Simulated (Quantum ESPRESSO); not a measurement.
# Band extrema and thermoelectric coefficients of BaTiO3, part 2 of 5

How do electrons and holes move in BaTiO3? Find the band edges, their curvature and the transport coefficients against doping.

Quantum ESPRESSO 7.5; DFT PBEsol, scalar-relativistic, plane waves, GBRV ultrasoft pseudopotentials.

So far, gap on the ground-state mesh (eV): step 2 (a first look on a coarse mesh) 1.73.

## Step 3: Relaxing the structure

Band edges move by tens of meV for each per cent of volume, so cell and ions are relaxed before anything is read from the bands.

relax.in reads:

```
 &control
    calculation='vc-relax',
    prefix='x',
    outdir='./tmp',
    pseudo_dir='./pseudo',
    tprnfor=.true.,
    tstress=.true.,
    forc_conv_thr=2.0d-05,
    etot_conv_thr=1.0d-07,
    nstep=40,
 /
 &system
    ibrav=0,
    nat=5,
    ntyp=3,
    ecutwfc=45.0,
    ecutrho=270.0,
    occupations='fixed',
    nbnd=22,
 /
 &electrons
    conv_thr=1.0d-11,
    mixing_beta=0.7,
    electron_maxstep=100,
 /
 &ions
 /
 &cell
    press_conv_thr=0.1,
 /
ATOMIC_SPECIES
 Ba    137.3270  Ba.upf
 Ti     47.8670  Ti.upf
 O      15.9990  O.upf
CELL_PARAMETERS angstrom
     4.006000000    0.000000000    0.000000000
     0.000000000    4.006000000    0.000000000
     0.000000000    0.000000000    4.006000000
ATOMIC_POSITIONS crystal
 Ba     0.500000000   0.500000000   0.500000000
 Ti     0.000000000   0.000000000   0.000000000
 O      0.500000000   0.000000000   0.000000000
 O      0.000000000   0.500000000   0.000000000
 O      0.000000000   0.000000000   0.500000000
K_POINTS automatic
 6 6 6 0 0 0
```

Run with:

```
OMP_NUM_THREADS=1 mpirun -n 8 pw.x -nk 8 -in relax.in > relax.out
```

The log of the run:

```text
[banner, memory and clock lines left out]
Program PWSCF v.7.5

     Message from routine setup:
     using ibrav=0 with symmetry is DISCOURAGED, use correct ibrav instead

     G-vector sticks info

     bravais-lattice index     =            0
     lattice parameter (alat)  =       7.5702  a.u.
     unit-cell volume          =     433.8398 (a.u.)^3
     number of atoms/cell      =            5
     number of atomic types    =            3
     number of electrons       =        40.00
     number of Kohn-Sham states=           22
     kinetic-energy cutoff     =      45.0000  Ry
     charge density cutoff     =     270.0000  Ry
     scf convergence threshold =      1.0E-11
     mixing beta               =       0.7000
     number of iterations used =            8  plain     mixing
     energy convergence thresh.=      1.0E-07
     force convergence thresh. =      2.0E-05
     press convergence thresh. =      1.0E-01
     Exchange-correlation= SLA  PW   PSX  PSC
                           (   1   4  10   8   0   0   0)
     nstep                     =           40

     celldm(1)=   7.570243  celldm(2)=   0.000000  celldm(3)=   0.000000
     celldm(4)=   0.000000  celldm(5)=   0.000000  celldm(6)=   0.000000

     crystal axes: (cart. coord. in units of alat)
               a(1) = (   1.000000   0.000000   0.000000 )
               a(2) = (   0.000000   1.000000   0.000000 )
               a(3) = (   0.000000   0.000000   1.000000 )

     reciprocal axes: (cart. coord. in units 2 pi/alat)
               b(1) = (  1.000000  0.000000  0.000000 )
               b(2) = (  0.000000  1.000000  0.000000 )
               b(3) = (  0.000000  0.000000  1.000000 )

     PseudoPot. # 1 for Ba read from file:
     ./pseudo/Ba.upf
     Pseudo is Ultrasoft + core correction, Zval = 10.0
     Using radial grid of  907 points,  7 beta functions with:
                l(1) =   0
                l(2) =   0
                l(3) =   1
                l(4) =   1
                l(5) =   2
                l(6) =   2
                l(7) =   3
     Q(r) pseudized with  6 coefficients,  rinner =    1.700   1.700   1.700
                                                       1.700   1.700   1.700
                                                       1.700

     PseudoPot. # 2 for Ti read from file:
     ./pseudo/Ti.upf
     Pseudo is Ultrasoft + core correction, Zval = 12.0
     Using radial grid of  851 points,  6 beta functions with:
                l(1) =   0
                l(2) =   0
                l(3) =   1
                l(4) =   1
                l(5) =   2
                l(6) =   2
     Q(r) pseudized with  6 coefficients,  rinner =    1.000   1.000   1.000
                                                       1.000   1.000

     PseudoPot. # 3 for O  read from file:
     ./pseudo/O.upf
     Pseudo is Ultrasoft + core correction, Zval =  6.0
     Using radial grid of  737 points,  5 beta functions with:
                l(1) =   0
                l(2) =   0
                l(3) =   1
[...]
Q(r) pseudized with  8 coefficients,  rinner =    0.900   0.900   0.900
                                                       0.900   0.900

     atomic species   valence    mass     pseudopotential
     Ba               10.00   137.32700     Ba( 1.00)
     Ti               12.00    47.86700     Ti( 1.00)
     O                 6.00    15.99900     O ( 1.00)

     48 Sym. Ops., with inversion, found

   Cartesian axes

     site n.     atom                  positions (alat units)
         1        Ba     tau(   1) = (   0.5000000   0.5000000   0.5000000  )
         2        Ti     tau(   2) = (   0.0000000   0.0000000   0.0000000  )
         3        O      tau(   3) = (   0.5000000   0.0000000   0.0000000  )
         4        O      tau(   4) = (   0.0000000   0.5000000   0.0000000  )
         5        O      tau(   5) = (   0.0000000   0.0000000   0.5000000  )

     number of k points=    20
                       cart. coord. in units 2pi/alat
        k(    1) = (   0.0000000   0.0000000   0.0000000), wk =   0.0092593
        k(    2) = (   0.0000000   0.0000000   0.1666667), wk =   0.0555556
        k(    3) = (   0.0000000   0.0000000   0.3333333), wk =   0.0555556
        k(    4) = (   0.0000000   0.0000000  -0.5000000), wk =   0.0277778
        k(    5) = (   0.0000000   0.1666667   0.1666667), wk =   0.1111111
        k(    6) = (   0.0000000   0.1666667   0.3333333), wk =   0.2222222
        k(    7) = (   0.0000000   0.1666667  -0.5000000), wk =   0.1111111
        k(    8) = (   0.0000000   0.3333333   0.3333333), wk =   0.1111111
        k(    9) = (   0.0000000   0.3333333  -0.5000000), wk =   0.1111111
        k(   10) = (   0.0000000  -0.5000000  -0.5000000), wk =   0.0277778
        k(   11) = (   0.1666667   0.1666667   0.1666667), wk =   0.0740741
        k(   12) = (   0.1666667   0.1666667   0.3333333), wk =   0.2222222
        k(   13) = (   0.1666667   0.1666667  -0.5000000), wk =   0.1111111
        k(   14) = (   0.1666667   0.3333333   0.3333333), wk =   0.2222222
        k(   15) = (   0.1666667   0.3333333  -0.5000000), wk =   0.2222222
        k(   16) = (   0.1666667  -0.5000000  -0.5000000), wk =   0.0555556
[...]
Dense  grid:    32423 G-vectors     FFT dimensions: (  40,  40,  40)

     Smooth grid:    17773 G-vectors     FFT dimensions: (  36,  36,  36)

     Check: negative core charge=   -0.000004

     Initial potential from superposition of free atoms

     starting charge      38.9861, renormalised to      40.0000

     negative rho (up, down):  9.942E-02 0.000E+00
     Starting wfcs are   35 randomized atomic wfcs

     per-process dynamical memory:    53.5 Mb

     Self-consistent Calculation

     iteration #  1     ecut=    45.00 Ry     beta= 0.70
     Davidson diagonalization with overlap
     ethr =  1.00E-02,  avg # of iterations =  2.0

     negative rho (up, down):  9.146E-02 0.000E+00

     total energy              =    -286.31547850 Ry
     estimated scf accuracy    <       0.73435628 Ry

     iteration #  2     ecut=    45.00 Ry     beta= 0.70
     Davidson diagonalization with overlap
     ethr =  1.84E-03,  avg # of iterations =  6.2

     negative rho (up, down):  9.051E-02 0.000E+00

     total energy              =    -284.78228317 Ry
     estimated scf accuracy    <      14.60484805 Ry

     iteration #  3     ecut=    45.00 Ry     beta= 0.70
     Davidson diagonalization with overlap
     ethr =  1.84E-03,  avg # of iterations =  5.6

     negative rho (up, down):  8.959E-02 0.000E+00

     total energy              =    -286.70872810 Ry
[...]
Cartesian axes

     site n.     atom                  positions (alat units)
         1        Ba     tau(   1) = (   0.4965111   0.4965111   0.4965111  )
         2        Ti     tau(   2) = (   0.0000000   0.0000000   0.0000000  )
         3        O      tau(   3) = (   0.4965111   0.0000000   0.0000000  )
         4        O      tau(   4) = (   0.0000000   0.4965111   0.0000000  )
         5        O      tau(   5) = (   0.0000000   0.0000000   0.4965111  )

     number of k points=    20
                       cart. coord. in units 2pi/alat
[...]
k(   13) = (   0.1678378   0.1678378  -0.5035134), wk =   0.1111111
        k(   14) = (   0.1678378   0.3356756   0.3356756), wk =   0.2222222
        k(   15) = (   0.1678378   0.3356756  -0.5035134), wk =   0.2222222
        k(   16) = (   0.1678378  -0.5035134  -0.5035134), wk =   0.0555556
        k(   17) = (   0.3356756   0.3356756   0.3356756), wk =   0.0740741
        k(   18) = (   0.3356756   0.3356756  -0.5035134), wk =   0.1111111
        k(   19) = (   0.3356756  -0.5035134  -0.5035134), wk =   0.0555556
        k(   20) = (  -0.5035134  -0.5035134  -0.5035134), wk =   0.0092593

     Dense  grid:    31799 G-vectors     FFT dimensions: (  40,  40,  40)

     Smooth grid:    17269 G-vectors     FFT dimensions: (  36,  36,  36)

     Check: negative core charge=   -0.000004

     Initial potential from superposition of free atoms

     starting charge      38.9861, renormalised to      40.0000

[...]
Starting wfcs are   35 randomized atomic wfcs

     per-process dynamical memory:    66.5 Mb

     Self-consistent Calculation

[...]
total energy              =    -286.73724456 Ry
[...]
iteration # 11     ecut=    45.00 Ry     beta= 0.70
     Davidson diagonalization with overlap
     ethr =  1.03E-09,  avg # of iterations =  4.5

[...]
total energy              =    -286.73724468 Ry
     estimated scf accuracy    <       0.00000032 Ry

     iteration # 12     ecut=    45.00 Ry     beta= 0.70
     Davidson diagonalization with overlap
     ethr =  8.12E-10,  avg # of iterations =  2.7

[...]
total energy              =    -286.73724473 Ry
     estimated scf accuracy    <       0.00000001 Ry

     iteration # 13     ecut=    45.00 Ry     beta= 0.70
     Davidson diagonalization with overlap
     ethr =  3.71E-11,  avg # of iterations =  4.2

     negative rho (up, down):  8.826E-02 0.000E+00

     total energy              =    -286.73724473 Ry
     estimated scf accuracy    <       0.00000005 Ry

     iteration # 14     ecut=    45.00 Ry     beta= 0.70
     Davidson diagonalization with overlap
     ethr =  3.71E-11,  avg # of iterations =  2.2

     negative rho (up, down):  8.826E-02 0.000E+00

     total energy              =    -286.73724473 Ry
     estimated scf accuracy    <       0.00000002 Ry

     iteration # 15     ecut=    45.00 Ry     beta= 0.70
     Davidson diagonalization with overlap
     ethr =  3.71E-11,  avg # of iterations =  3.8

     negative rho (up, down):  8.826E-02 0.000E+00

     total energy              =    -286.73724473 Ry
     estimated scf accuracy    <          1.1E-09 Ry

     iteration # 16     ecut=    45.00 Ry     beta= 0.70
     Davidson diagonalization with overlap
     ethr =  2.71E-12,  avg # of iterations =  2.1

     negative rho (up, down):  8.826E-02 0.000E+00

     total energy              =    -286.73724473 Ry
     estimated scf accuracy    <          1.5E-10 Ry

     iteration # 17     ecut=    45.00 Ry     beta= 0.70
     Davidson diagonalization with overlap
     ethr =  3.80E-13,  avg # of iterations =  4.0

     negative rho (up, down):  8.826E-02 0.000E+00

     total energy              =    -286.73724473 Ry
     estimated scf accuracy    <          1.4E-12 Ry

     iteration # 18     ecut=    45.00 Ry     beta= 0.70
     Davidson diagonalization with overlap
     ethr =  1.00E-13,  avg # of iterations =  1.4

     negative rho (up, down):  8.826E-02 0.000E+00

     End of self-consistent calculation

[...]
k = 0.0000 0.0000 0.3357 (  2156 PWs)   bands (ev):

[...]
k = 0.0000 0.0000-0.5035 (  2168 PWs)   bands (ev):

[...]
k = 0.0000 0.1678 0.1678 (  2167 PWs)   bands (ev):

[...]
k = 0.0000 0.1678 0.3357 (  2157 PWs)   bands (ev):

[...]
k = 0.0000 0.1678-0.5035 (  2156 PWs)   bands (ev):

[...]
k = 0.0000 0.3357 0.3357 (  2152 PWs)   bands (ev):

[...]
k = 0.0000 0.3357-0.5035 (  2160 PWs)   bands (ev):

[...]
k = 0.0000-0.5035-0.5035 (  2160 PWs)   bands (ev):

[...]
k = 0.1678 0.1678 0.1678 (  2148 PWs)   bands (ev):

[...]
k = 0.1678 0.1678 0.3357 (  2166 PWs)   bands (ev):

[...]
k = 0.1678 0.1678-0.5035 (  2178 PWs)   bands (ev):

[...]
k = 0.1678 0.3357 0.3357 (  2170 PWs)   bands (ev):

[...]
k = 0.1678 0.3357-0.5035 (  2172 PWs)   bands (ev):

[...]
k = 0.1678-0.5035-0.5035 (  2164 PWs)   bands (ev):

[...]
8.0830   9.8033   9.8033  10.4597  14.3004  14.3004

          k = 0.3357 0.3357 0.3357 (  2175 PWs)   bands (ev):

   -45.7136 -22.1033 -22.1026 -22.1026 -13.8183  -5.7907  -5.4280  -5.4280
     0.3008   0.3008   0.7891   6.5017   7.0107   7.0107   7.4947   8.0773
     8.0773   9.9689   9.9689  10.1959  14.3215  14.3317

          k = 0.3357 0.3357-0.5035 (  2178 PWs)   bands (ev):

   -45.7134 -22.1165 -22.1022 -22.1019 -13.7971  -5.6795  -5.3962  -5.3882
     0.1650   0.2924   0.5164   6.2458   6.8816   7.0107   7.4832   8.0960
     8.1408   9.9637  10.1594  10.3014  14.3920  14.5758

          k = 0.3357-0.5035-0.5035 (  2192 PWs)   bands (ev):

   -45.7132 -22.1157 -22.1157 -22.1014 -13.7773  -5.4896  -5.3787  -5.3787
     0.1288   0.1288   0.2029   6.0906   6.6069   6.9786   7.7510   8.1014
     8.1014  10.2224  10.2224  10.4930  14.6372  14.6372

          k =-0.5035-0.5035-0.5035 (  2176 PWs)   bands (ev):

   -45.7130 -22.1149 -22.1149 -22.1149 -13.7583  -5.3280  -5.3280  -5.3280
    -0.0534  -0.0534  -0.0534   5.9538   6.6113   6.6113   8.1495   8.1495
     8.1495  10.5099  10.5099  10.5099  14.8368  14.8368

     highest occupied, lowest unoccupied level (ev):    10.5099   12.2967

!    total energy              =    -286.73724473 Ry
     estimated scf accuracy    <          3.3E-15 Ry

     The total energy is the sum of the following terms:
     one-electron contribution =     -69.95333468 Ry
     hartree contribution      =      59.15281224 Ry
     xc contribution           =     -67.33208791 Ry
     ewald contribution        =    -208.60463437 Ry

     convergence has been achieved in  18 iterations

     negative rho (up, down):  8.826E-02 0.000E+00

     Forces acting on atoms (cartesian axes, Ry/au):

     atom    1 type  1   force =     0.00000000    0.00000000    0.00000000
     atom    2 type  2   force =     0.00000000    0.00000000    0.00000000
     atom    3 type  3   force =     0.00000000    0.00000000    0.00000000
     atom    4 type  3   force =     0.00000000    0.00000000    0.00000000
     atom    5 type  3   force =     0.00000000    0.00000000    0.00000000

     Total force =     0.000000     Total SCF correction =     0.000000

     Computing stress (Cartesian axis) and pressure

     negative rho (up, down):  8.826E-02 0.000E+00
          total   stress  (Ry/bohr**3)                   (kbar)     P=        0.20
   0.00000137   0.00000000   0.00000000            0.20        0.00        0.00
   0.00000000   0.00000137   0.00000000            0.00        0.20        0.00
   0.00000000   0.00000000   0.00000137            0.00        0.00        0.20

     XML data file, charge density, pseudopotentials, collected wavefunctions
```

It took 25 s on 8 MPI ranks of Arm Neoverse V2, shared host; peak memory 0.1 GiB.

Relaxation path:

```
step  energy less that of the first step (eV)  largest force (eV/Å)  volume (Å³)
   1                                   0.0000                0.0000        64.29
   2                                  -0.0151                0.0000        63.12
   3                                  -0.0153                0.0000        62.95
   4                                  -0.0153                0.0000        62.95
   5                                  -0.0142                0.0000        62.95
```

```csv
"conventional cell, symmetrised",before,after,change
a (Å),4.006,3.978,-0.7 %
b (Å),4.006,3.978,-0.7 %
c (Å),4.006,3.978,-0.7 %
volume (Å³/atom),12.86,12.59,-2.1 %
```

This step gave:

```yaml
free_energy: -3901.2590 eV
energy_per_atom: -780.2518 eV
volume_per_atom: 12.59 Å³
pressure: 0.02 GPa
gap_on_the_ground_state_mesh: 1.787 eV
```

The cell shrank by 2.1 % in volume.

(Part 2 of 5 ends here.)

[Launcher and loader lines and one remark on files are left out of these logs.]

[Logs are printed without paths, hosts, clocks, repeated set-up lines and the standing remarks that a program may print on its own settings, such as how far it seeks lower states.]

[Hosts, paths, dates, database ids (printed as entryN), source tags and the programs' standing remarks are cut or masked in the printed files.]
